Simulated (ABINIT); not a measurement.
# A GW chain in ABINIT: AlN (P6_3/mmc), part 3 of 3

Aim: the G0W0 gap of AlN (P6_3/mmc) on LDA, step by step.

ABINIT 10.8.3; LDA and many-body steps on it, plane waves. Known limits of the many-body steps: not at the basis limit; coarse k mesh.

So far. Step 4 (Empty states on the mesh, 3×3×4 mesh, 1026 bands): On this mesh the gap is 3.298 eV. Step 5 (Screening, 3×3×4 mesh, 1018 bands, screening to 598.7 …): Local fields lower ε∞ by 9 %. On a Γ-centred mesh this coarse the value itself is usually too large, while a short band sum pulls it down.

## (6) Self-energy, 3×3×4 mesh, 1018 bands, screening to 598.7 eV

The self-energy is evaluated for the states that the input lists, and the levels follow from it, in one-shot runs by the linearised quasiparticle equation.

This step: G0W0 on LDA, plane waves, norm-conserving pseudopotentials.

run.abi reads:

```
acell 3*1.0 Angstrom
rprim 
  3.312115741816 -0.000000000004 0.000000000000
  -1.656057870905 2.868376372688 0.000000000000
  0.000000000000 0.000000000000 4.187563000000
ntypat 2
znucl 13 7
natom 4
typat 1 1 2 2
xred 
  0.333333333333 0.666666666667 0.750000000000
  0.666666666667 0.333333333333 0.250000000000
  0.333333333333 0.666666666667 0.250000000000
  0.666666666667 0.333333333333 0.750000000000
pp_dirpath "pseudos"
pseudos "Al.upf, N.upf"
ecut 36
ngkpt 3 3 4
nshiftk 1
shiftk 0 0 0
kptopt 1
chksymbreak 0
istwfk *1
occopt 1
irdwfk 1
optdriver 4
nband 1018
gwcalctyp 0
ecutsigx 36
symsigma 1
nkptgw 2
kptgw 
  0.0000000000 0.0000000000 0.0000000000
  0.0000000000 0.0000000000 0.5000000000
bdgw 
  6 10
  5 10
ecuteps 22
irdscr 1
ppmodel 1
indata_prefix "in"
outdata_prefix "out"
tmpdata_prefix "tmp"
```

Started as:

```sh
OMP_NUM_THREADS=1 mpirun -n 4 abinit run.abi > log
```

Numbers of over 12 decimals in the logs are rounded to 6 here.

What it wrote:

```text
.Version 10.8.3 of ABINIT. v10.8.2 released Aug 2026.

 Symmetries : space group P6_3/m m c (#194); Bravais hP (primitive hexag.)
[... echo of the input left out ...]
== DATASET  1 ==================================================================
-   mpi_nproc: 4, omp_nthreads: 1 (-1 if OMP is not activated)

--- !DatasetInfo
iteration_state: {dtset: 1, }
dimensions: {natom: 4, nkpt: 9, mband: 1018, nsppol: 1, nspinor: 1, nspden: 1, mpw: 2799, }
cutoff_energies: {ecut:  36.0, pawecutdg:  -1.0, }
electrons: {nelect:   1.60000000E+01, charge:   0.00000000E+00, occopt:   1.00000000E+00, tsmear:   1.00000000E-02, }

 SIGMA: Calculation of the GW corrections

 Based on a program developped by R.W. Godby, V. Olevano, G. Onida, and L. Reining.
 Incorporated in ABINIT by V. Olevano, G.-M. Rignanese, and M. Torrent.
.Using double precision arithmetic ; gwpc =  8

[... cell and pseudopotentials left out ...]
--------------------------------------------------------------------------------

 ==== K-mesh for the wavefunctions ====
 Number of points in the irreducible wedge :     9
[... list of points left out ...]
 Together with 24 symmetry operations and time-reversal symmetry
 yields    36 points in the full Brillouin Zone.

 ==== Q-mesh for screening function ====
 Number of points in the irreducible wedge :     9
[... list of points left out ...]
 Together with 24 symmetry operations and time-reversal symmetry
 yields    36 points in the full Brillouin Zone.

 vcoul_init : cutoff-mode = AUXILIARY_FUNCTION
 q-points for optical limit:   1
     1)      0.000010    0.000020    0.000030
 setmesh: FFT mesh size selected  =    36x   36x   48
          total number of points  =        62208

 Number of electrons calculated from density =   16.0000; Expected =   16.0000
 average of density, n =  0.059596
 r_s =    1.5882
 omega_plasma =   23.5486 [eV]

 === KS Band Gaps ===
  >>>> For spin  1
   Minimum direct gap =   3.2978 [eV], located at k-point      :   0.0000  0.0000  0.0000
   Fundamental gap    =   3.2978 [eV], Top of valence bands at :   0.0000  0.0000  0.0000
                                       Bottom of conduction at :   0.0000  0.0000  0.0000
 SIGMA fundamental parameters:
 PLASMON POLE MODEL  1
 number of plane-waves for SigmaX                 2763
 number of plane-waves for SigmaC and W           1349
 number of plane-waves for wavefunctions          2763
 number of bands                                  1018
 number of independent spin polarizations            1
 number of spinorial components                      1
 number of k-points in IBZ                           9
 number of q-points in IBZ                           9
 number of symmetry operations                      24
 number of k-points in BZ                           36
 number of q-points in BZ                           36
 number of frequencies for dSigma/dE                 9
 frequency step for dSigma/dE [eV]                0.25
 number of omega for Sigma on real axis              0
 max omega for Sigma on real axis  [eV]           0.00
 zcut for avoiding poles [eV]                     0.10

 EPSILON^-1 parameters (SCR file):
 dimension of the eps^-1 matrix on file           1349
 dimension of the eps^-1 matrix used              1349
 number of plane-waves for wavefunctions          2763
 number of bands                                  1018
 number of q-points in IBZ                           9
 number of frequencies                               2
 number of real frequencies                          1
 number of imag frequencies                          1

 matrix elements of self-energy operator (all in [eV])

 Perturbative Calculation

--- !SelfEnergy_ee
iteration_state: {dtset: 1, }
kpoint     : [   0.000,    0.000,    0.000, ]
spin       : 1
KS_gap     :    3.298
QP_gap     :    4.706
Delta_QP_KS:    1.408
data: !SigmaeeData |
     Band     E0 <VxcDFT>   SigX SigC(E0)      Z dSigC/dE  Sig(E)    E-E0       E
        6   5.877 -16.549 -20.488   2.655   0.789  -0.268 -17.562  -1.013   4.864
        7   5.877 -16.549 -20.488   2.655   0.789  -0.268 -17.562  -1.013   4.864
        8   7.479 -17.370 -20.617   2.163   0.791  -0.264 -18.227  -0.857   6.622
        9  10.777 -12.544  -7.781  -4.089   0.817  -0.223 -11.993   0.551  11.328
       10  11.740 -10.532  -5.350  -4.315   0.832  -0.203  -9.811   0.720  12.460

--- !SelfEnergy_ee
iteration_state: {dtset: 1, }
kpoint     : [   0.000,    0.000,    0.500, ]
spin       : 1
KS_gap     :    8.060
QP_gap     :    9.887
Delta_QP_KS:    1.827
data: !SigmaeeData |
     Band     E0 <VxcDFT>   SigX SigC(E0)      Z dSigC/dE  Sig(E)    E-E0       E
        5   5.006 -16.121 -20.376   2.877   0.786  -0.272 -17.204  -1.083   3.923
        6   5.006 -16.121 -20.376   2.877   0.786  -0.272 -17.204  -1.083   3.923
        7   5.006 -16.121 -20.376   2.877   0.786  -0.272 -17.204  -1.083   3.923
        8   5.006 -16.121 -20.376   2.877   0.786  -0.272 -17.204  -1.083   3.923
        9  13.065 -12.225  -6.839  -4.473   0.815  -0.227 -11.481   0.744  13.809
       10  13.065 -12.225  -6.839  -4.473   0.815  -0.227 -11.481   0.744  13.809

== END DATASET(S) ==============================================================
================================================================================

 -outvars: echo values of variables after computation  --------
           etotal      0.0000000000E+00
            nband        1018
             nkpt           9
          spgroup         194
 [... the other variables as echoed above ...]

 Calculation completed.
```

The job ended after 28 min (4 MPI ranks of Arm Neoverse V2, shared host; peak memory 8.9 GiB).

This step gave:

- G0W0 gap on the points computed: 4.706 eV
- starting gap on the mesh: 3.298 eV
- k of the valence top: 0, 0, 0
- k of the conduction bottom: 0, 0, 0
- Z at the valence top: 0.791
- Z at the conduction bottom: 0.817
- least direct G0W0 gap on the computed points: 4.706 eV

The gap on the mesh goes from 3.30 eV to 4.71 eV, a correction of +1.41 eV.

Limits: finite bands, cutoff and mesh; coarse k mesh. v1 is the top filled band, c1 the lowest empty one. The levels before and after the correction (eV, zero at the valence-band top of each column):

```tsv
	conduction bottom	valence top
Kohn-Sham	3.30	0.00
G0W0	4.71	0.00
```

```tsv
	level	energy (eV)
Kohn-Sham	Γ v3-v2	-1.602
Kohn-Sham	Γ v1	0.000
Kohn-Sham	Γ c1	3.298
Kohn-Sham	Γ c2	4.261
G0W0	Γ v3-v2	-1.758
G0W0	Γ v1	0.000
G0W0	Γ c1	4.706
G0W0	Γ c2	5.838
```

## (7) Where the time went

Times are wall times on 4 MPI ranks of Arm Neoverse V2, shared host, good to a factor of about two.

```tsv
step	time	share	memory (GiB)
ground state	8.1 s	0 %	0.29
bands along the symmetry lines	10 s	0 %	0.3
empty states on the mesh	49 s	2 %	2.0
screening	19 min	40 %	5.5
self-energy	28 min	57 %	8.9
```

## (8) Outcome

| Property | Result |
| --- | --- |
| LDA gap | 3.30 eV, direct |
| G0W0 gap on the mesh | 4.71 eV |
| GW settings | 3×3×4 mesh, 1018 bands, screening to 598.7 eV, Godby-Needs plasmon pole |
| known limits | not at the basis limit; coarse k mesh |

What this shows: G0W0 moves the gap on the mesh from 3.30 eV to 4.71 eV (+1.41 eV), with Z of 0.79 and 0.82 at the edges. Local fields lower the RPA ε∞ on this mesh from 5.21 to 4.73; a Γ-centred mesh this coarse tends to raise both, most where the direct gap is narrow, while a short band sum lowers them. Only 2 of the mesh's irreducible points were corrected, so a valley elsewhere could overtake. Bands and cutoff are finite, so the gap is not at the basis limit. The miss can reach some tenths of an eV and take either sign; the mesh is an error of its own. In the G0W0 run levels were corrected at 2 k points alone, so a gap called «on the mesh» is the least over those, and an edge elsewhere would be missed. The 3×3×4 mesh is coarse for this cell, which bears on the long-range parts of exchange and screening.

[Paths, hosts, dates, memory and timing lines, banners, echoed tables and standing remarks are left out of the program output.]

[Logs are printed without paths, hosts, clocks, repeated set-up lines and the standing remarks that a program may print on its own settings, such as how far it seeks lower states.]

[Runs of the session that timed out or met a known fault of the program may be left out.]

[Hosts, paths, dates, database ids (printed as entryN), source tags and the programs' standing remarks are cut or masked in the printed files.]

[G0W0 gaps are taken among the corrected bands and points alone; a level outside them can change the order at an edge.]

[Where the unnamed code stands beside ABINIT at settings called matched, ABINIT's density can come from a denser mesh and the files from another edition; pairs whose starting gaps differed by over 0.03 eV were left out, so agreement reads better than it is.]
